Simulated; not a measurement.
## Optical response of a layer of Bi2Se2S (model structure)

Wanted: the polarisability per area and the absorbance of a Bi2Se2S (model structure) sheet. The cell was made here by substitution or stacking, whether or not such a phase is known.

Calculated with an electronic-structure code; DFT, PBE, plane-wave PAW, default files, scalar-relativistic, independent-particle optical response without local fields.

### Step 1. Set-up

The cell holds 5 atoms: 2 Bi, 2 Se and 1 S. Its edges and angles: a = 4.110 Å, b = 4.110 Å, c = 37.740 Å, α = 90.0°, β = 90.0°, γ = 60.0°. All Te replaced by Se in a single layer of Bi2Te2S. Vacuum lies along c. The height across the vacuum is the one that the program set for its solve, not the one typed.

### Step 2. Relaxation

Spectra hang on bond lengths, so the cell is first brought to its minimum.

This step: DFT, PBE, plane-wave PAW, default files, scalar-relativistic, relaxation.

The input, input.yaml:

```yaml
crystal:
  lattice:
    - [4.11021548, 0.0, 0.0]
    - [2.05510774, 3.55955102, 0.0]
    - [0.0, 0.0, 23.32046543]
  atoms:
    - { symbol: Bi, position: [0.66666667, 0.66666667, 0.57708909] }
    - { symbol: Bi, position: [0.33333333, 0.33333333, 0.40385224] }
    - { symbol: Se, position: [0.0, 0.0, 0.48810019] }
    - { symbol: Se, position: [0.33333333, 0.33333333, 0.64944215] }
    - { symbol: S, position: [0.66666667, 0.66666667, 0.35055785] }
  periodic: [true, true, false]
kpoints:
  mp_grid: { grid: [8, 8, 1] }
scf:
  occupations: { method: fermi_dirac, width: 0.05 }
hamiltonian:
  xc: pbe
  pseudopotentials: { kind: paw }
output:
  forces: true
  stress: true
relax:
  f_tol: 0.02
  max_steps: 50
  cell: {}
```

Command:

```
> dft run input.yaml --threads 4 --pin off --max-ram 8192MiB --backend cpu --events-out ev --progress --plain --runs-dir out
```

Numbers of over 12 decimals in the logs are rounded to 6 here.

What it wrote:

```text
Warning: crystal.periodic: the lattice vector that does not repeat stood 0.000° off the slab's normal, 23.320 Å along it as the deck builds it. The run solves the slab on a vector along the normal, 37.740 Å long, with every atom where it was (on the deck's vector they left 16.35 Å outside them, and the widest stretch free of ions among them is 2.08 Å). A fractional position that the run reports is one of the run's ce [...]
crystal.periodic: the lattice vector that does not repeat stood 0.000° off the slab's normal, 23.320 Å along it as the deck builds it. The run solves the slab on a vector along the normal, 37.740 Å long, with every atom where it was (on the deck's vector they left 16.35 Å outside them, and the widest stretch free of ions among them is 2.08 Å). A fractional position that the run reports is one of the run's cell, which [...]
Engine: dft, x86_64-unknown-linux-gnu
Pseudopotentials: kind: paw
Pseudopotential: Bi, paw, valence charge 15, recommended cutoff 420 eV (normal), Bi.paw
Pseudopotential: Se, paw, valence charge 16, recommended cutoff 420 eV (normal), Se.paw
Pseudopotential: S, paw, valence charge 6, recommended cutoff 420 eV (normal), S.paw
Functional definition: PBE
  parameter kappa = 0.804
  parameter beta = 0.066725
  exchange = pbe_x(kappa = kappa, mu = beta*pi^2/3)
  correlation = pbe_c(beta = beta)
Crystal: 5 atoms, lattice volume = 552.159 Å³
Basis set: ecut = 420 eV, 10711 PW (Γ), exchange–correlation on 60×60×512 points (8 copies of the dense FFT grid, shifted against one another)
Bands: 41, of which v1, the nominal top of the filled ones, is band 34 counted from 1 (33 counted from 0)
Symmetry: 6 space group operations
Space group: P3m1 (ITA 156), of the structure as read, at distance tolerance 8.2e-5 Å
k-points: 10 of 64 (time reversal used)
Non-local potential: Bi, projectors of the file, l = 0: 2, l = 1: 2, l = 2: 2, l = 3: 2
Non-local potential: Se, projectors of the file, l = 0: 2, l = 1: 2, l = 2: 3, l = 3: 1
Non-local potential: S, projectors of the file, l = 0: 2, l = 1: 2, l = 2: 2
PAW form: soft (Blöchl's): semilocal exchange-correlation on the pseudo side does not see the compensation charge
PAW one-centre angular grid: Bi, 590 points (default); XC on 64 Gauss nodes
PAW one-centre angular grid: Se, 590 points (default); XC on 64 Gauss nodes
PAW one-centre angular grid: S, 110 points (default); XC on 64 Gauss nodes
Initial density: superposition of atomic densities (neutral atoms: chi_scale 0, normalization atom), corrected by the library's trained network
Initial wavefunctions: pseudopotential atomic-orbital guess
Functional: x = pbe(κ = 0.804, μ = 0.219515), c = pbe(β = 0.066725)
SCF iter   1: F=—  HF=-36635.040685 eV  |F-HF|=—  |Δ(HF+E_count)|=         —  Δρ=1.00e-3  dr2=8.60e-2  ethr=1.77e-3  ⟨swp⟩=16.7  Hψ=2626  notcnv=0
preconditioner: auto → Resta (q_TF=auto, 1.924 Å⁻¹)  ε∞=1.9  [insulator: Δε(μ)=1.150 eV  Ē_g=8.880 eV  σ=0.050 eV  W_gap=1.00  n_scr=76 (ndim 8)  ℏωp=8.4 eV  f_vac=0.726  D(μ)=0.00/eV (n_scr^D=0)  ε∞_Penn≈1.9  vacuum switching on, ρ_ref=5.7e-3 e/Å³]
SCF iter   2: F=—  HF=-36635.084505 eV  |F-HF|=—  |Δ(HF+E_count)|=   4.38e-2  Δρ=2.53e-3  dr2=8.16e-1  ethr=1.26e-4  ⟨swp⟩=4.0  Hψ=812  notcnv=0  defer=14
SCF iter   3: F=—  HF=-36635.038880 eV  |F-HF|=—  |Δ(HF+E_count)|=   4.56e-2  Δρ=7.63e-4  dr2=4.72e-2  ethr=1.26e-4  ⟨swp⟩=3.5  Hψ=577  notcnv=0  defer=14
SCF iter   4: F=—  HF=-36635.035797 eV  |F-HF|=—  |Δ(HF+E_count)|=   3.08e-3  Δρ=2.52e-4  dr2=6.02e-4  ethr=6.94e-5  ⟨swp⟩=2.0  Hψ=555  notcnv=0  defer=13
SCF iter   5: F=—  HF=-36635.036005 eV  |F-HF|=—  |Δ(HF+E_count)|=   2.08e-4  Δρ=1.14e-4  dr2=8.55e-5  ethr=8.85e-7  ⟨swp⟩=3.3  Hψ=761  notcnv=0  defer=13
SCF iter   6: F=—  HF=-36635.036178 eV  |F-HF|=—  |Δ(HF+E_count)|=   1.74e-4  Δρ=4.44e-5  dr2=1.35e-5  ethr=1.26e-7  ⟨swp⟩=3.2  Hψ=746  notcnv=0  defer=13
SCF iter   7: F=—  HF=-36635.036196 eV  |F-HF|=—  |Δ(HF+E_count)|=   1.79e-5  Δρ=1.36e-5  dr2=1.85e-6  ethr=1.99e-8  ⟨swp⟩=3.6  Hψ=793  notcnv=0  defer=13
SCF iter   8: F=—  HF=-36635.036196 eV  |F-HF|=—  |Δ(HF+E_count)|=   3.31e-7  Δρ=5.43e-6  dr2=1.91e-7  ethr=2.72e-9  ⟨swp⟩=2.7  Hψ=599  notcnv=0  defer=13
SCF iter   9: F=-36635.036197 eV  HF=-36635.036197 eV  |F-HF|=7.58e-8  |Δ(HF+E_count)|=   3.68e-7  Δρ=1.63e-6  dr2=1.29e-8  ethr=1.47e-10  ⟨swp⟩=6.9  Hψ=1867  notcnv=0
SCF 1 converged in 9 iterations: F = -36635.036197 eV  dr2 = 1.29e-8
  greatest PAW one-centre occupation: 1.000 electrons in one spin orbital (limit 2), on the Se atom at site 3 (counted from 0), in its partial waves of l = 2
relax step   1: F+E_penalty+E_count = -36635.03619685 eV  Δ(F+E_penalty+E_count) = +0.000e0 eV  max|allowed force component| = 9.064e-1 eV/Å  Δτ_max = 0.0000 Å  P = +1.362 N/m  Ω = 552.159 Å³  fix = [c, alpha, beta]  reactions: c +0.000 N/m  (9 SCF iters, dr2 threshold 1.00e-7 eV, accepted)
Crystal: 5 atoms, lattice volume = 560.942 Å³
Basis set: ecut = 420 eV, 10795 PW (Γ), exchange–correlation on 60×60×512 points (8 copies of the dense FFT grid, shifted against one another)
Initial density: handed on by an earlier stage of this run
Initial wavefunctions: those handed on with the density
iter 1 solved again at ethr=5.22e-4 eV; its pass at ethr=3.10e-3 eV (dr2=3.55e-1 eV) is discarded
SCF iter   1: F=—  HF=-36635.046360 eV  |F-HF|=—  |Δ(HF+E_count)|=         —  Δρ=3.43e-3  dr2=3.58e-1  ethr=5.22e-4  ⟨swp⟩=2.0  Hψ=2578  notcnv=0
preconditioner: auto → Resta (q_TF=auto, 1.919 Å⁻¹)  ε∞=1.9  [insulator: Δε(μ)=1.001 eV  Ē_g=8.775 eV  σ=0.050 eV  W_gap=1.00  n_scr=76 (ndim 8)  ℏωp=8.3 eV  f_vac=0.727  D(μ)=0.00/eV (n_scr^D=0)  ε∞_Penn≈1.9  vacuum switching on, ρ_ref=5.6e-3 e/Å³]
SCF iter   2: F=—  HF=-36635.067638 eV  |F-HF|=—  |Δ(HF+E_count)|=   2.13e-2  Δρ=5.06e-3  dr2=1.23e0  ethr=5.22e-4  ⟨swp⟩=4.3  Hψ=740  notcnv=0  recentre
SCF iter   3: F=—  HF=-36635.015425 eV  |F-HF|=—  |Δ(HF+E_count)|=   5.22e-2  Δρ=2.29e-3  dr2=3.84e-1  ethr=5.22e-4  ⟨swp⟩=4.0  Hψ=743  notcnv=0  defer=10
SCF iter   4: F=—  HF=-36634.987244 eV  |F-HF|=—  |Δ(HF+E_count)|=   2.82e-2  Δρ=1.34e-3  dr2=3.40e-2  ethr=5.22e-4  ⟨swp⟩=2.4  Hψ=551  notcnv=0  defer=10
SCF iter   5: F=—  HF=-36634.983396 eV  |F-HF|=—  |Δ(HF+E_count)|=   3.85e-3  Δρ=6.32e-4  dr2=2.36e-3  ethr=4.99e-5  ⟨swp⟩=2.6  Hψ=674  notcnv=0  defer=10
SCF iter   6: F=—  HF=-36634.983906 eV  |F-HF|=—  |Δ(HF+E_count)|=   5.10e-4  Δρ=2.64e-4  dr2=4.03e-4  ethr=3.47e-6  ⟨swp⟩=3.2  Hψ=742  notcnv=0  defer=10
[...]
SCF iter   2: F=—  HF=-36635.178636 eV  |F-HF|=—  |Δ(HF+E_count)|=   2.04e-3  Δρ=2.55e-3  dr2=3.33e-1  ethr=1.83e-4  ⟨swp⟩=5.3  Hψ=887  notcnv=0  defer=1  recentre
SCF iter   3: F=—  HF=-36635.163998 eV  |F-HF|=—  |Δ(HF+E_count)|=   1.46e-2  Δρ=1.28e-3  dr2=1.26e-1  ethr=1.83e-4  ⟨swp⟩=5.4  Hψ=705  notcnv=0  defer=3
SCF iter   4: F=—  HF=-36635.154415 eV  |F-HF|=—  |Δ(HF+E_count)|=   9.58e-3  Δρ=7.65e-4  dr2=1.17e-2  ethr=1.83e-4  ⟨swp⟩=2.3  Hψ=590  notcnv=0  defer=7
SCF iter   5: F=—  HF=-36635.152936 eV  |F-HF|=—  |Δ(HF+E_count)|=   1.48e-3  Δρ=3.32e-4  dr2=6.42e-4  ethr=1.72e-5  ⟨swp⟩=2.2  Hψ=599  notcnv=0  defer=7
SCF iter   6: F=—  HF=-36635.152942 eV  |F-HF|=—  |Δ(HF+E_count)|=   6.37e-6  Δρ=1.40e-4  dr2=1.16e-4  ethr=9.44e-7  ⟨swp⟩=2.5  Hψ=657  notcnv=0  defer=7
SCF iter   7: F=—  HF=-36635.152986 eV  |F-HF|=—  |Δ(HF+E_count)|=   4.33e-5  Δρ=5.28e-5  dr2=1.32e-5  ethr=1.71e-7  ⟨swp⟩=3.1  Hψ=828  notcnv=0  defer=7
SCF iter   8: F=—  HF=-36635.152974 eV  |F-HF|=—  |Δ(HF+E_count)|=   1.15e-5  Δρ=1.90e-5  dr2=3.53e-6  ethr=1.94e-8  ⟨swp⟩=2.7  Hψ=769  notcnv=0  defer=7
SCF iter   9: F=—  HF=-36635.153128 eV  |F-HF|=—  |Δ(HF+E_count)|=   1.53e-4  Δρ=7.07e-6  dr2=2.68e-7  ethr=5.19e-9  ⟨swp⟩=3.3  Hψ=807  notcnv=0  defer=7
SCF iter  10: F=—  HF=-36635.153127 eV  |F-HF|=—  |Δ(HF+E_count)|=   8.09e-8  Δρ=1.65e-6  dr2=1.51e-8  ethr=3.94e-10  ⟨swp⟩=3.0  Hψ=790  notcnv=0  defer=7
SCF iter  11: F=—  HF=-36635.153128 eV  |F-HF|=—  |Δ(HF+E_count)|=   2.48e-8  Δρ=5.47e-7  dr2=2.99e-9  ethr=2.22e-11  ⟨swp⟩=3.0  Hψ=847  notcnv=0  defer=7
SCF iter  12: F=—  HF=-36635.153128 eV  |F-HF|=—  |Δ(HF+E_count)|=   1.86e-9  Δρ=1.99e-7  dr2=2.26e-9  ethr=4.40e-12  ⟨swp⟩=3.0  Hψ=818  notcnv=0  defer=7
SCF iter  13: F=—  HF=-36635.153128 eV  |F-HF|=—  |Δ(HF+E_count)|=  2.18e-10  Δρ=1.26e-7  dr2=6.31e-10  ethr=3.33e-12  ⟨swp⟩=2.2  Hψ=478  notcnv=0  defer=7
SCF iter  14: F=—  HF=-36635.153128 eV  |F-HF|=—  |Δ(HF+E_count)|=  1.02e-10  Δρ=4.88e-8  dr2=3.08e-11  ethr=1.00e-12  ⟨swp⟩=2.1  Hψ=525  notcnv=0  defer=7
SCF iter  15: F=-36635.153128 eV  HF=-36635.153128 eV  |F-HF|=4.37e-11  |Δ(HF+E_count)|=  2.91e-11  Δρ=1.81e-8  dr2=4.32e-12  ethr=1.00e-12  ⟨swp⟩=9.5  Hψ=2401  notcnv=0
SCF 3 converged in 15 iterations: F = -36635.153128 eV  dr2 = 4.32e-12
relax step   3: F+E_penalty+E_count = -36635.15312752 eV  Δ(F+E_penalty+E_count) = -1.169e-1 eV  max|allowed force component| = 7.501e-2 eV/Å  Δτ_max = 0.0932 Å  P = +0.061 N/m  Ω = 559.762 Å³  energy of the carried Pulay correction = -2.671e-4 eV  fix = [c, alpha, beta]  reactions: c +0.000 N/m  (15 SCF iters, accepted)
[...]
relax step   4: F+E_penalty+E_count = -36635.15401389 eV  Δ(F+E_penalty+E_count) = -8.864e-4 eV  max|allowed force component| = 1.400e-2 eV/Å  Δτ_max = 0.0202 Å  P = +0.038 N/m  Ω = 561.363 Å³  energy of the carried Pulay correction = -3.229e-4 eV  fix = [c, alpha, beta]  reactions: c +0.000 N/m  (7 SCF iters, dr2 threshold 3.52e-7 eV, accepted)
Initial wavefunctions: pseudopotential atomic-orbital guess (no wavefunctions were taken with the density)
iter 1 solved again at ethr=3.90e-7 eV; its pass at ethr=3.10e-3 eV (dr2=2.65e-4 eV) is discarded
SCF iter   1: F=—  HF=-36635.145862 eV  |F-HF|=—  |Δ(HF+E_count)|=         —  Δρ=1.47e-4  dr2=3.00e-6  ethr=3.90e-7  ⟨swp⟩=6.0  Hψ=4055  notcnv=0
preconditioner: auto → Resta (q_TF=auto, 1.919 Å⁻¹)  ε∞=1.9  [insulator: Δε(μ)=0.987 eV  Ē_g=8.830 eV  σ=0.050 eV  W_gap=1.00  n_scr=76 (ndim 8)  ℏωp=8.3 eV  f_vac=0.728  D(μ)=0.00/eV (n_scr^D=0)  ε∞_Penn≈1.9  vacuum switching on, ρ_ref=5.7e-3 e/Å³]
SCF iter   2: F=—  HF=-36635.151295 eV  |F-HF|=—  |Δ(HF+E_count)|=   5.43e-3  Δρ=7.38e-5  dr2=8.24e-7  ethr=4.42e-9  ⟨swp⟩=4.1  Hψ=1009  notcnv=0
SCF iter   3: F=—  HF=-36635.154129 eV  |F-HF|=—  |Δ(HF+E_count)|=   2.83e-3  Δρ=1.35e-5  dr2=4.24e-6  ethr=1.21e-9  ⟨swp⟩=4.8  Hψ=1012  notcnv=0  recentre
SCF iter   4: F=—  HF=-36635.154227 eV  |F-HF|=—  |Δ(HF+E_count)|=   9.86e-5  Δρ=8.15e-6  dr2=1.75e-6  ethr=1.21e-9  ⟨swp⟩=2.2  Hψ=564  notcnv=0
SCF iter   5: F=—  HF=-36635.154305 eV  |F-HF|=—  |Δ(HF+E_count)|=   7.72e-5  Δρ=3.49e-6  dr2=1.59e-7  ethr=1.21e-9  ⟨swp⟩=2.1  Hψ=485  notcnv=0
SCF iter   6: F=—  HF=-36635.154331 eV  |F-HF|=—  |Δ(HF+E_count)|=   2.60e-5  Δρ=1.08e-6  dr2=5.28e-9  ethr=2.33e-10  ⟨swp⟩=2.3  Hψ=535  notcnv=0
SCF iter   7: F=—  HF=-36635.154336 eV  |F-HF|=—  |Δ(HF+E_count)|=   5.05e-6  Δρ=2.35e-7  dr2=5.96e-10  ethr=7.76e-12  ⟨swp⟩=3.2  Hψ=833  notcnv=0
SCF iter   8: F=—  HF=-36635.154336 eV  |F-HF|=—  |Δ(HF+E_count)|=   3.02e-7  Δρ=8.37e-8  dr2=7.75e-11  ethr=1.00e-12  ⟨swp⟩=2.2  Hψ=602  notcnv=0
SCF iter   9: F=-36635.154336 eV  HF=-36635.154336 eV  |F-HF|=1.00e-8  |Δ(HF+E_count)|=   7.91e-9  Δρ=3.15e-8  dr2=6.76e-12  ethr=1.00e-12  ⟨swp⟩=10.0  Hψ=2578  notcnv=0
SCF 5 converged in 9 iterations: F = -36635.154336 eV  dr2 = 6.76e-12
relax step   5: F+E_penalty+E_count = -36635.15433592 eV  Δ(F+E_penalty+E_count) = -3.220e-4 eV  max|allowed force component| = 1.400e-2 eV/Å  Δτ_max = 0.0000 Å  P = +0.037 N/m  Ω = 561.363 Å³  fix = [c, alpha, beta]  reactions: c +0.000 N/m  stress off target by 3.73e-2 N/m on what of the cell is left free  SCF on the basis re-selected at this cell (its energy is not comparable with the rows above)  (9 SCF iters)
basis re-selected at this cell: Δ(F+E_penalty+E_count) = -3.220e-4 eV, ΔP = -0.001 N/m vs the last step (what re-selecting the basis moved, of the pressure what is left beyond the Pulay correction that the steps carried, after the strain that the cell walked since its last selection, with what the two solves' SCF thresholds leave and, on support functions, any second-order correction that the steps lacked; it is no m [...]
SCF converged after 9 iterations
Free energy (F): -36635.154336 eV
Harris-Foulkes:  -36635.154336 eV  (|F-HF|=1.00e-8)
Internal energy: -36635.154329 eV  (E = F + TS)
E sigma→0 (E₀):  -36635.154333 eV
Entropy (-TS):   -0.000007 eV (-0.001 meV/atom)
Fermi energy:    -5.653429 eV
--- Per-component energies (eV) ---
  E_band       = -1947.024580
  E_kinetic    = 942.648173
  E_local      = -196759.965947  (includes V_loc(G=0)·N_el)
  E_nonlocal   = -38.764110
  E_hartree    = 97309.739658
  E_xc         = -608.246658
  E_vxc        = -571.811298  (∫ρ·V_xc dr)
  E_paw        = -25748.096865  (= ΣΔE_a)
  E_vpaw       = -138.608570  (= ΣTr[D̂ρ^β])
  E_aug_tail   = -0.002020  (compensation charges beyond the density's cutoff)
  E_ewald      = 88267.533439
  E_smearing   = -0.000007  (= −TS)
  E_closure    = 0.000000  (closes the sum)
  Σ components = -36635.154336   (vs F -36635.154336, Δ=0.00e0)
--- Forces (eV/Å), atoms counted from 1 ---
  atom   1  Bi    -0.00000000     0.00000000    -0.01075516
  atom   2  Bi     0.00000000    -0.00000000    -0.00753825
  atom   3  Se     0.00000000     0.00000000     0.01400449
  atom   4  Se    -0.00000000    -0.00000000     0.01060181
  atom   5  S     -0.00000000     0.00000000    -0.00631351
  max |Σ_I F_I| component: 6.33e-7 eV/Å
--- 2D stress c σ (N/m, compression-positive) ---
        0.037257       0.000000      -0.000000
       -0.000000       0.037257       0.000000
       -0.000000       0.000000       0.000000
  P = ½ c Tr σ = 0.0373 N/m
--- Relaxed structure (4 steps of the walk, 3 accepted, 1 SCFs on fresh bases) ---
  F+E_penalty+E_count = -36635.15433592 eV   max|allowed force component| = 1.400e-2 eV/Å   (the final SCF, on the basis selected at the relaxed cell)
  cell:  # Å, volume = 561.3629 Å³
    - [4.144329, 1.2624455418038015e-18, 0]
    - [2.072164, 3.589094, 0]
    - [0, 0, 37.740242]
  atoms:
    - { symbol: Bi, position: [0.666667, 0.666667, 0.356307] }
    - { symbol: Bi, position: [0.333333, 0.333333, 0.251754] }
    - { symbol: Se, position: [2.5263720345910396e-18, 0, 0.304085] }
    - { symbol: Se, position: [0.333333, 0.333333, 0.398299] }
    - { symbol: S, position: [0.666667, 0.666667, 0.215226] }
```

Elapsed: 28 s, on 4 threads of Intel Xeon Platinum 8375C at 2.90GHz (Ice Lake), shared host; peak memory 1 GiB; 1.7 min of CPU time.

With the open boundary the program solves in a cell lengthened to 37.7 Å along the normal; volumes below are of that cell.

The steps of the relaxation:

```tsv
step	energy less that of the first step (eV)	largest force component (eV/Å)	volume (Å³)
1	0.0000	0.9064	552.16
2	0.0520	1.2006	560.94
3	-0.1169	0.0750	559.76
4	-0.1178	0.0140	561.36
5*	-0.1181	0.0140	561.36
```

Relaxation steps marked * repeat the geometry before them on a plane-wave basis chosen anew for their cell, so energy and pressure can jump there. Relaxation step 2 was tried and not accepted.

Forces are held to the 6 operations that the run works with; a distortion that breaks them can't arise in this run.

```tsv
cell as run	before	after	change
a (Å)	4.110	4.144	+0.8 %
b (Å)	4.110	4.144	+0.8 %
```

The atoms that moved most (Å, along periodic axes as changes of fractional coordinates times the final cell, across vacuum about the mean position):

```tsv
atom	dx	dy	dz	length
Se4	0.000	0.000	-0.113	0.113
Se3	0.000	0.000	0.094	0.094
Bi2	0.000	0.000	0.083	0.083
S5	0.000	0.000	-0.053	0.053
Bi1	0.000	0.000	-0.011	0.011
```

Final coordinates:

```xyz
5
Lattice="4.1443 0.0000 0.0000 2.0722 3.5891 0.0000 0.0000 0.0000 37.7402" Properties=species:S:1:pos:R:3
Bi    4.1443    2.3927   13.4471
Bi    2.0722    1.1964    9.5013
Se    0.0000    0.0000   11.4763
Se    2.0722    1.1964   15.0319
S     4.1443    2.3927    8.1227
```

The relaxation ends with a largest force component of 0.014 eV/Å.

[end of part 1 of 2]

[Logs are printed without paths, hosts, clocks, repeated set-up lines and the standing remarks that a program may print on its own settings, such as how far it seeks lower states.]

[Hosts, paths, dates, database ids (printed as entryN), source tags and the programs' standing remarks are cut or masked in the printed files.]
